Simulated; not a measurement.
**What TiPt (Pm-3m) distorts into**

Which phase does TiPt (Pm-3m) fall into along its unstable mode, and how much energy does it gain?

Main program and level: unnamed code; DFT PBEsol, scalar-relativistic, plane waves, PAW; PAW set soft_1.

## 1. Set-up

Symmetry: Pm-3m, No. 221, cubic system. The conventional cell has a = 3.140 Å, b = 3.140 Å, c = 3.140 Å, α = 90.00°, β = 90.00°, γ = 90.00°. Nearest to Ti lie 8 Pt at 2.72 Å. Nearest to Pt lie 8 Ti at 2.72 Å. Farther neighbours are not listed.

## 2. Phonons on a q mesh

The cell comes from relaxations at this level that are not shown. Stability and thermal properties need the whole zone. Linear response on a 4×4×4 q mesh gives force constants as far as a supercell of that size would.

File input.yaml:

```yaml
crystal:
  lattice:
    - [3.1398317154, 0.0, 0.0]
    - [0.0, 3.1398317154, 0.0]
    - [0.0, 0.0, 3.1398317154]
  atoms:
    - { symbol: Ti, position: [0.5, 0.5, 0.5] }
    - { symbol: Pt, position: [0.0, 0.0, 0.0] }
kpoints:
  mp_grid: { grid: [16, 16, 16] }
hamiltonian:
  xc: pbesol
  pseudopotentials: { kind: paw, paw: { folder: soft_1 }, xc_functional: pbe }
scf:
  occupations: { method: methfessel_paxton, width: 0.2 }
output:
  eigenvalues: true
phonons:
  method: dfpt
  qmesh: [4, 4, 4]
  temperatures: { t_max: 1000, t_step: 50 }
  qpath:
    path:
      - [[0.0, 0.0, 0.0], [0.0, 0.5, 0.0], [0.5, 0.5, 0.0], [0.0, 0.0, 0.0], [0.5, 0.5, 0.5], [0.0, 0.5, 0.0]]
      - [[0.5, 0.5, 0.5], [0.5, 0.5, 0.0]]
    npoints: 10
```

Started as:

```console
$ dft run input.yaml --threads 4 --pin off --max-ram 10240MiB --backend cpu --events-out ev --progress --plain --runs-dir out
```

Numbers of over 12 decimals in the logs are rounded to 6 here.

The log of the run:

```text
Engine: dft, aarch64-unknown-linux-gnu
Pseudopotentials: kind: paw
Pseudopotential: Ti, paw, valence charge 12, recommended cutoff 420 eV (normal), soft_1/Ti.paw
Pseudopotential: Pt, paw, valence charge 18, recommended cutoff 420 eV (normal), soft_1/Pt.paw
Functional definition: PBEsol
  exchange = pbesol_x
  correlation = pbesol_c
Crystal: 2 atoms, lattice volume = 30.954 Å³
Basis set: ecut = 420 eV, 619 PW (Γ), exchange–correlation on 48×48×48 points (8 copies of the dense FFT grid, shifted against one another)
Bands: 19, of which v1, the nominal top of the filled ones, is band 15 counted from 1 (14 counted from 0)
Symmetry: 48 space group operations
k-points: 165 of 4096
Non-local potential: Ti, projectors of the file, l = 0: 3, l = 1: 2, l = 2: 3, l = 3: 1
Non-local potential: Pt, projectors of the file, l = 0: 3, l = 1: 2, l = 2: 2, l = 3: 1
PAW form: soft (Blöchl's): semilocal exchange-correlation on the pseudo side does not see the compensation charge
PAW frozen core: Ti, regenerated for the run's functional, and the local potential with it (the file was generated under x = pbe(κ = 0.804, μ = 0.219515), c = pbe(β = 0.066725))
PAW frozen core: Pt, regenerated for the run's functional, and the local potential with it (the file was generated under x = pbe(κ = 0.804, μ = 0.219515), c = pbe(β = 0.066725))
PAW one-centre angular grid: Ti, 590 points (default); XC on 64 Gauss nodes
PAW one-centre angular grid: Pt, 590 points (default); XC on 64 Gauss nodes
Initial density: superposition of atomic densities (chi_scale 0.1, normalization cell, long waves kept (reshape's long-wave potential 0.00 eV rms))
Initial wavefunctions: pseudopotential atomic-orbital guess
Functional: x = pbesol(κ = 0.804, μ = 0.123457), c = pbesol(β = 0.046)
SCF iter   1: F=—  HF=-14866.650300 eV  |F-HF|=—  |Δ(HF+E_count)|=         —  Δρ=3.51e-1  dr2=6.68e1  ethr=3.10e-3  ⟨swp⟩=4.5  Hψ=25430  notcnv=0
automatic band count: the SCF goes on with 23 bands, as 19 were too few: they end inside the smearing window of the response
preconditioner: auto → none  [metal: Δε(μ)=0.003 eV  Ē_g=8.199 eV  σ=0.200 eV  W_gap=0.01  n_scr=6 (ndim 8)  ℏωp=25.0 eV  f_vac=0.000  D(μ)=3.45/eV (n_scr^D=56)  sad-step TF]
SCF iter   2: F=—  HF=-14863.866012 eV  |F-HF|=—  |Δ(HF+E_count)|=    2.78e0  S|Δr|=    0.00e0  Δρ=2.72e-1  dr2=4.10e1  ethr=3.10e-3  ⟨swp⟩=2.3  Hψ=7362  notcnv=0  defer=214
SCF iter   3: F=—  HF=-14860.885775 eV  |F-HF|=—  |Δ(HF+E_count)|=    2.98e0  S|Δr|=    0.00e0  Δρ=3.55e-2  dr2=1.83e-1  ethr=3.10e-3  ⟨swp⟩=2.7  Hψ=6474  notcnv=0  defer=211
SCF iter   4: F=—  HF=-14860.860418 eV  |F-HF|=—  |Δ(HF+E_count)|=   2.54e-2  S|Δr|=    0.00e0  Δρ=8.41e-3  dr2=3.04e-2  ethr=6.10e-4  ⟨swp⟩=2.0  Hψ=5717  notcnv=0  defer=196
SCF iter   5: F=—  HF=-14860.857008 eV  |F-HF|=—  |Δ(HF+E_count)|=   3.41e-3  S|Δr|=    0.00e0  Δρ=3.53e-3  dr2=5.72e-3  ethr=1.01e-4  ⟨swp⟩=1.2  Hψ=3601  notcnv=0  defer=196
SCF iter   6: F=—  HF=-14860.856373 eV  |F-HF|=—  |Δ(HF+E_count)|=   6.34e-4  S|Δr|=    0.00e0  Δρ=1.21e-3  dr2=7.42e-4  ethr=1.91e-5  ⟨swp⟩=1.0  Hψ=3563  notcnv=0  defer=196
SCF iter   7: F=—  HF=-14860.856283 eV  |F-HF|=—  |Δ(HF+E_count)|=   9.06e-5  S|Δr|=    0.00e0  Δρ=2.42e-4  dr2=2.70e-5  ethr=2.47e-6  ⟨swp⟩=1.3  Hψ=3614  notcnv=0  defer=196
SCF iter   8: F=—  HF=-14860.856282 eV  |F-HF|=—  |Δ(HF+E_count)|=   5.75e-7  S|Δr|=    0.00e0  Δρ=3.81e-5  dr2=7.88e-7  ethr=8.99e-8  ⟨swp⟩=1.3  Hψ=3719  notcnv=0  defer=196
SCF iter   9: F=—  HF=-14860.856283 eV  |F-HF|=—  |Δ(HF+E_count)|=   5.06e-7  S|Δr|=    0.00e0  Δρ=2.06e-6  dr2=1.91e-9  ethr=2.63e-9  ⟨swp⟩=1.6  Hψ=3776  notcnv=0  defer=196
SCF iter  10: F=—  HF=-14860.856283 eV  |F-HF|=—  |Δ(HF+E_count)|=  8.29e-10  S|Δr|=    0.00e0  Δρ=4.47e-7  dr2=8.86e-11  ethr=6.38e-12  ⟨swp⟩=2.0  Hψ=4855  notcnv=0  defer=196
SCF iter  11: F=-14860.856283 eV  HF=-14860.856283 eV  |F-HF|=5.46e-12  |Δ(HF+E_count)|=  1.46e-11  S|Δr|=    0.00e0  Δρ=5.88e-8  dr2=1.48e-12  ethr=1.00e-12  ⟨swp⟩=10.0  Hψ=16658  notcnv=0
SCF 1 converged in 11 iterations: F = -14860.856283 eV  dr2 = 1.48e-12
  greatest PAW one-centre occupation: 1.000 electrons in one spin orbital (limit 2), on the Pt atom at site 1 (counted from 0), in its partial waves of l = 0
Initial density: read from a saved state, or passed on in memory by an earlier SCF of this step, an earlier step, the calling program or the single point that the run made first
iter 1 solved again at ethr=6.15e-9 eV; its pass at ethr=3.10e-3 eV (dr2=1.84e-6 eV) is discarded
SCF iter   1: F=—  HF=-14860.856283 eV  |F-HF|=—  |Δ(HF+E_count)|=         —  Δρ=4.56e-7  dr2=1.06e-10  ethr=6.15e-9  ⟨swp⟩=3.6  Hψ=22606  notcnv=0
preconditioner: auto → none  [metal: Δε(μ)=0.015 eV  Ē_g=5.116 eV  σ=0.200 eV  W_gap=0.06  n_scr=6 (ndim 8)  ℏωp=25.0 eV  f_vac=0.000  D(μ)=2.86/eV (n_scr^D=32)]
SCF iter   2: F=—  HF=-14860.856283 eV  |F-HF|=—  |Δ(HF+E_count)|=   4.86e-8  S|Δr|=    0.00e0  Δρ=2.69e-7  dr2=3.58e-11  ethr=1.00e-12  ⟨swp⟩=2.3  Hψ=5727  notcnv=0
SCF iter   3: F=—  HF=-14860.856283 eV  |F-HF|=—  |Δ(HF+E_count)|=  1.09e-11  S|Δr|=    0.00e0  Δρ=1.42e-7  dr2=1.03e-11  ethr=1.00e-12  ⟨swp⟩=1.0  Hψ=3135  notcnv=0
SCF iter   4: F=-14860.856283 eV  HF=-14860.856283 eV  |F-HF|=7.28e-12  |Δ(HF+E_count)|=  3.64e-12  S|Δr|=    0.00e0  Δρ=1.01e-7  dr2=5.34e-12  ethr=1.00e-12  ⟨swp⟩=1.1  Hψ=3842  notcnv=0
SCF 2 converged in 4 iterations: F = -14860.856283 eV  dr2 = 5.34e-12
phonons: the bands overlap, so this run is a metal and interpolates without the dipole-dipole term. If the crystal is really an insulator or semiconductor, its LO-TO splitting is missing
NSCF: frozen V_eff on 165 k-points
WARN: eigensolver did not converge in 7 slots of this pass, the one above among them; of largest residual over every band (k=45): 1 band(s) unlocked (lowest unlocked band 22, counted from 0; max residual 1.44e-4 eV among the unlocked bands, 1.44e-4 eV over every band); of lowest unlocked band (k=1): band 22
NSCF: frozen V_eff on 405 k-points
DFPT response loops at q = (0, 0, 0) (fractional): preconditioner auto → Kerker (q_TF=auto, 2.714 Å⁻¹) (partly filled bands, converged f_vac=0.000); β = 1.00, the filter's whole step (`scf.mixing.beta` (0.50) is not read by the response loops under this deck's `scf.mixing.preconditioner`; to damp them name `kerker` or `kerker_dos`, under which they read `scf.mixing.beta`, and type it under 1.00, their step now; both keys bind the ground state too); Broyden in place of MSR1
NSCF: frozen V_eff on 2592 k-points
DFPT response loops at q = (0, 0, 0.25) (fractional): mixed as the last ones told, above
NSCF: frozen V_eff on 1458 k-points
DFPT response loops at q = (0, 0, -0.5) (fractional): mixed as the last ones told, above
NSCF: frozen V_eff on 4608 k-points
DFPT response loops at q = (0, 0.25, 0.25) (fractional): mixed as the last ones told, above
NSCF: frozen V_eff on 2592 k-points
DFPT response loops at q = (0, 0.25, -0.5) (fractional): mixed as the last ones told, above
NSCF: frozen V_eff on 1458 k-points
DFPT response loops at q = (0, -0.5, -0.5) (fractional): mixed as the last ones told, above
NSCF: frozen V_eff on 4352 k-points
DFPT response loops at q = (0.25, 0.25, 0.25) (fractional): mixed as the last ones told, above
NSCF: frozen V_eff on 4608 k-points
DFPT response loops at q = (0.25, 0.25, -0.5) (fractional): mixed as the last ones told, above
NSCF: frozen V_eff on 2592 k-points
DFPT response loops at q = (0.25, -0.5, -0.5) (fractional): mixed as the last ones told, above
NSCF: frozen V_eff on 810 k-points
DFPT response loops at q = (-0.5, -0.5, -0.5) (fractional): mixed as the last ones told, above
SCF converged after 11 iterations
Stability not checked: this state was not tested for a lower state beside it, because cold or Methfessel-Paxton smearing, or corrected tetrahedra, fill the levels in a way that the test cannot read (fill_not_monotonic; see scf.lower_state_search)
Free energy (F): -14860.856283 eV
Harris-Foulkes:  -14860.856283 eV  (|F-HF|=5.46e-12)
Internal energy: -14860.856786 eV  (E = F + TS)
E sigma→0 (E₀):  -14860.856408 eV
Entropy (-TS):   0.000503 eV (0.252 meV/atom)
Fermi energy:    19.307281 eV
--- Per-component energies (eV) ---
  E_band       = -307.282002
  E_kinetic    = 877.951078
  E_local      = -2373.251805  (includes V_loc(G=0)·N_el)
  E_nonlocal   = 268.044705
  E_hartree    = 915.798376
  E_xc         = -347.510174
  E_vxc        = -417.529479  (∫ρ·V_xc dr)
  E_paw        = -10363.065210  (= ΣΔE_a)
  E_vpaw       = -494.094161  (= ΣTr[D̂ρ^β])
  E_aug_tail   = 0.000952  (compensation charges beyond the density's cutoff)
  E_ewald      = -3839.251124
  E_core_change = 0.426416  (= ΣΔE_core)
  E_smearing   = 0.000503  (= −TS)
  E_closure    = 0.000000  (closes the sum)
  Σ components = -14860.856283   (vs F -14860.856283, Δ=0.00e0)
--- Band table (eV; the first three rows and the last of 165) ---
  k-point 0: bands = [... 11 lower, 16.1701, 16.1701, 16.1701, 19.9600, 19.9600, 21.6631, 21.6631, 21.6631, ... 4 higher]
  k-point 1: bands = [... 11 lower, 16.1529, 16.1529, 16.1893, 19.8997, 19.9804, 21.5261, 21.5261, 21.6301, ... 4 higher]
  k-point 2: bands = [... 11 lower, 16.1045, 16.1045, 16.2453, 19.7257, 20.0330, 21.1813, 21.1813, 21.5350, ... 4 higher]
  k-point 164: bands = [... 11 lower, 17.1977, 17.1977, 17.1977, 17.8454, 17.8454, 21.6340, 21.6340, 23.4081, ... 4 higher]
--- Phonons (Γ-DFPT): 2 representative perturbations + reference (Σ response iterations 6) ---
  ASR residual: 6.612e-5 → 0.000e0 eV/Å²; symmetrization residual: 7.091e-6 eV/Å²
  ASR residual per site (eV/Å²): 2.05e-6 6.61e-5
  Γ frequencies (cm⁻¹): 0.00 0.00 0.00 148.93 148.93 148.93
--- Phonons (arbitrary-q DFPT): 10 irreducible q on the 4×4×4 mesh ---
  q = [0.0000, 0.0000, 0.0000] (star 1, of the zone-centre solve; hermiticity 4.52e-6, symmetrization 3.39e-12): -0.00 -0.00 0.00 148.93 148.93 148.93
  q = [0.0000, 0.0000, 0.2500] (star 6, 4 solved perturbations in 4032 linear systems a pass and spin channel, the states on 1296 of 4096 k-point pairs; hermiticity 1.93e-6, symmetrization 2.04e-12): 33.97 33.97 46.07 165.97 165.97 186.71
  q = [0.0000, 0.0000, -0.5000] (star 3, 4 solved perturbations in 2268 linear systems a pass and spin channel, the states on 729 of 4096 k-point pairs; hermiticity 9.51e-14, symmetrization 1.89e-13): 40.58 40.58 42.71 179.72 179.72 244.62
  q = [0.0000, 0.2500, 0.2500] (star 12, 4 solved perturbations in 7056 linear systems a pass and spin channel, the states on 2304 of 4096 k-point pairs; hermiticity 1.96e-6, symmetrization 2.35e-13): -79.15 -65.61 -1.67 157.15 177.64 196.83
  q = [0.0000, 0.2500, -0.5000] (star 12, 6 solved perturbations on 1296 of 4096 k-point pairs; hermiticity 1.31e-6, symmetrization 4.32e-14): -84.57 -76.58 -35.73 173.55 202.85 244.56
  q = [0.0000, -0.5000, -0.5000] (star 3, 4 solved perturbations in 2268 linear systems a pass and spin channel, the states on 729 of 4096 k-point pairs; hermiticity 1.61e-6, symmetrization 2.48e-13): -108.83 -108.83 -76.16 160.05 232.98 232.98
  q = [0.2500, 0.2500, 0.2500] (star 8, 2 solved perturbations on 2176 of 4096 k-point pairs; hermiticity 1.43e-6, symmetrization 4.10e-13): -102.95 -58.72 -58.72 180.46 180.46 188.68
  q = [0.2500, 0.2500, -0.5000] (star 12, 4 solved perturbations in 7056 linear systems a pass and spin channel, the states on 2304 of 4096 k-point pairs; hermiticity 1.56e-6, symmetrization 1.00e-12): -95.97 -83.55 -54.08 174.89 192.73 236.60
  q = [0.2500, -0.5000, -0.5000] (star 6, 4 solved perturbations in 4032 linear systems a pass and spin channel, the states on 1296 of 4096 k-point pairs; hermiticity 1.80e-6, symmetrization 2.72e-13): -81.16 -81.16 -65.22 173.10 231.80 231.80
  q = [-0.5000, -0.5000, -0.5000] (star 1, 2 solved perturbations on 405 of 4096 k-point pairs; hermiticity 1.23e-13, symmetrization 2.81e-12): -45.40 -45.40 -45.40 221.45 221.45 221.45
  sum rule: each row above includes the acoustic sum rule's correction from the zone centre's row sums; it moved no ω² by more than (0.30 cm⁻¹)²
  mesh force constants: q→R imaginary residual 5.11e-18; ASR residual 6.612e-5 → 0.000e0 eV/Å²; symmetrization residual 3.553e-15 eV/Å²
  interpolated dispersion: 62 rows × 6 modes
  density of states and harmonic sums: on the 20×20×20 q-mesh, interpolated from the force constants of a 4×4×4 supercell (no non-analytic term)
  largest difference from the sums on the solved wave vectors: F 5.13e-3 eV, S 9.23e-6 and C_V 2.41e-6 eV/K
  zero-point energy: 0.036765 eV/cell   skipped modes (ω ≤ 0): 714, of them read as no rigid motion or as one in doubt: 711 (2.606e0 modes/cell left out, lowest -108.83 cm⁻¹)   left out of the sums: 4.34e-1 of the cell's modes: C_V's classical limit lies that fraction below 3 k_B per atom; for a crystal, a wire or a layer, F and S can be off by more, and a phonons.interpolated_qmesh denser along its periods is the remedy for the sampling
```

Wall time 9 min (4 threads of Arm Neoverse V2, shared host); peak memory 3.7 GiB.

The column dr2 measures how far the density is from self-consistency, as an energy; F and HF (Harris–Foulkes) agree once it is small.

Numbers from this step:

```yaml
volume_per_atom: 15.48 Å³
gap_on_the_k_mesh: 0 eV
sum_rule_residual_before_enforcement: 6.61e-5 eV/Å²
lowest_frequency_on_the_path: -108.8 cm⁻¹
point_group: m-3m
highest_frequency_on_the_path_or_at_a_solved_wavevector: 246.2 cm⁻¹
highest_optical_mode_at_the_zone_centre_no_lo_to_term: 148.9 cm⁻¹
lowest_optical_zone_centre_mode: 148.9 cm⁻¹
lowest_mode_on_the_q_mesh_acoustic_modes_at_gamma_apart: -108.8 cm⁻¹
```

Frequencies (cm⁻¹) solved at each irreducible wavevector; negative means imaginary. Frequencies by wavevector, by row:

```
q in reciprocal lattice units  star  mode 1  mode 2  mode 3  mode 4  mode 5  mode 6
                        0 0 0     1       0       0       0   148.9   148.9   148.9
                     0 0 0.25     6      34      34    46.1     166     166   186.7
                     0 0 -0.5     3    40.6    40.6    42.7   179.7   179.7   244.6
                  0 0.25 0.25    12   -79.2   -65.6    -1.7   157.2   177.6   196.8
                  0 0.25 -0.5    12   -84.6   -76.6   -35.7   173.6   202.8   244.6
                  0 -0.5 -0.5     3  -108.8  -108.8   -76.2   160.1     233     233
               0.25 0.25 0.25     8    -103   -58.7   -58.7   180.5   180.5   188.7
               0.25 0.25 -0.5    12     -96   -83.5   -54.1   174.9   192.7   236.6
               0.25 -0.5 -0.5     6   -81.2   -81.2   -65.2   173.1   231.8   231.8
               -0.5 -0.5 -0.5     1   -45.4   -45.4   -45.4   221.4   221.4   221.4
```

Interpolated from a 4×4×4 q mesh. The phonon branches at the labelled points (cm⁻¹):

```
    point  branch 1  branch 2  branch 3  branch 4  branch 5  branch 6
        Γ         0         0         0       149       149       149
  halfway        34        34        46       166       166       187
        X        41        41        43       180       180       245
  halfway       -85       -77       -36       174       203       245
        M      -109      -109       -76       160       233       233
  halfway       -79       -66        -2       157       178       197
        Γ         0         0         0       149       149       149
  halfway      -103       -59       -59       180       180       189
        R       -45       -45       -45       222       222       222
  halfway       -96       -84       -54       175       193       237
        X        41        41        43       180       180       245
jump to R       -45       -45       -45       222       222       222
  halfway       -81       -81       -65       173       232       232
        M      -109      -109       -76       160       233       233
```

The phonon branches as a text plot (rows in cm⁻¹):

```
    239 |      ***********                         *******   ****
    224 |     *      ** ***                 *******       ***
    209 |    *      *     ***              **    **
    194 |         **       ***          ****      ****     *
    180 |   * ******         **        **          *******  **
    165 |  ***      ********* **     ***                      ***
    150 |***                 ********
    135 |
    120 |
    106 |
     91 |
     76 |
     61 |
     47 |  *******             **  **                    *
     32 | *****  **           ** *                      *
     17 |**                     **                     *
      2 |                    *    *
    -13 |          *             * *
    -27 |                  ** *     ***               **
    -42 |         *             *    **      ****    * *  *
    -57 |         ****   **    *       *******  ***** *    **
    -72 |          *  ***    **             *     *  **     *****
    -87 |           *     ***          *   *       ***       *
   -101 |           *******             ***         *         ***
         Γ      X      M          Γ            R        X|R     M
```

Symmetry leaves 10 wavevectors to solve. The lowest mode among them, the acoustic zeros apart, lies at q = (0, -0.5, -0.5) and is imaginary, 108.8i cm⁻¹, so the energy falls along it.

## 3. The mode frozen in, largest atomic shift 0 Å

The mode followed lies at q = (0, -0.5, -0.5) with frequency 108.8i cm⁻¹ and is 2-fold degenerate, the softest among the wavevectors solved. At small amplitude the distorted cell has space group no. 10 by a symmetry search on the positions. The undistorted cell that holds it gives the zero of energy on the same k mesh.

System of this step: TiPt. Symmetry: Pm-3m, No. 221, cubic system. The conventional cell has a = 3.140 Å, b = 3.140 Å, c = 3.140 Å, α = 90.00°, β = 90.00°, γ = 90.00°. Nearest to Ti lie 8 Pt at 2.72 Å. Nearest to Pt lie 8 Ti at 2.72 Å. Farther neighbours are not listed.

input.yaml, the sections that differ from step 2:

```yaml
crystal:
  lattice:
    - [-3.1398317154, 0.0, 0.0]
    - [0.0, -3.1398317154, -3.1398317154]
    - [0.0, -3.1398317154, 3.1398317154]
  atoms:
    - { symbol: Ti, position: [0.5, 0.0, 0.5] }
    - { symbol: Ti, position: [0.5, 0.5, 0.0] }
    - { symbol: Pt, position: [0.0, 0.5, 0.5] }
    - { symbol: Pt, position: [0.0, 1.0, 1.0] }
kpoints:
  mp_grid: { grid: [14, 10, 10] }
output:
  forces: true
  stress: true
  eigenvalues: true
# hamiltonian, scf: as in step 2
# phonons: removed
```

The log of the run:

```text
[...]
Crystal: 4 atoms, lattice volume = 61.908 Å³
Basis set: ecut = 420 eV, 1243 PW (Γ), exchange–correlation on 48×60×60 points (8 copies of the dense FFT grid, shifted against one another)
Bands: 36, of which v1, the nominal top of the filled ones, is band 30 counted from 1 (29 counted from 0)
Symmetry: 32 space group operations
[...]
k-points: 168 of 1400
[...]
k-point 0: bands = [... 26 lower, 17.7757, 18.4185, 19.3001, 19.3001, 19.9602, 19.9612, 20.3798, 21.5668, ... 8 higher]
  k-point 1: bands = [... 26 lower, 17.4339, 18.0654, 19.3194, 19.5289, 19.9108, 19.9621, 20.3118, 21.4504, ... 8 higher]
  k-point 2: bands = [... 26 lower, 16.7690, 17.2851, 19.2934, 19.7876, 19.8335, 19.9659, 20.1282, 20.9574, ... 8 higher]
  k-point 167: bands = [... 26 lower, 18.4190, 18.4190, 19.2978, 19.2978, 19.3010, 19.3010, 20.3795, 20.3795, ... 8 higher]
[key lines of the parts left out:]
SCF converged after 9 iterations
Free energy (F): -29721.715675 eV
Fermi energy:    19.311172 eV
P = ⅓ Tr σ = -0.0354 GPa (-0.354 kbar)
```

Run time: 5.7 s. Hardware: 4 threads; peak memory 0.59 GiB; 22 s of CPU time.

Numbers from this step:

```yaml
pressure: -0.03539 GPa
energy_from_the_undistorted_cell: 0 meV/atom
```

The run ends at a pressure of -0.04 GPa.

(Continued in part 2 of 3.)

[Logs are printed without paths, hosts, clocks, repeated set-up lines and the standing remarks that a program may print on its own settings, such as how far it seeks lower states.]

[Hosts, paths, dates, database ids (printed as entryN), source tags and the programs' standing remarks are cut or masked in the printed files.]
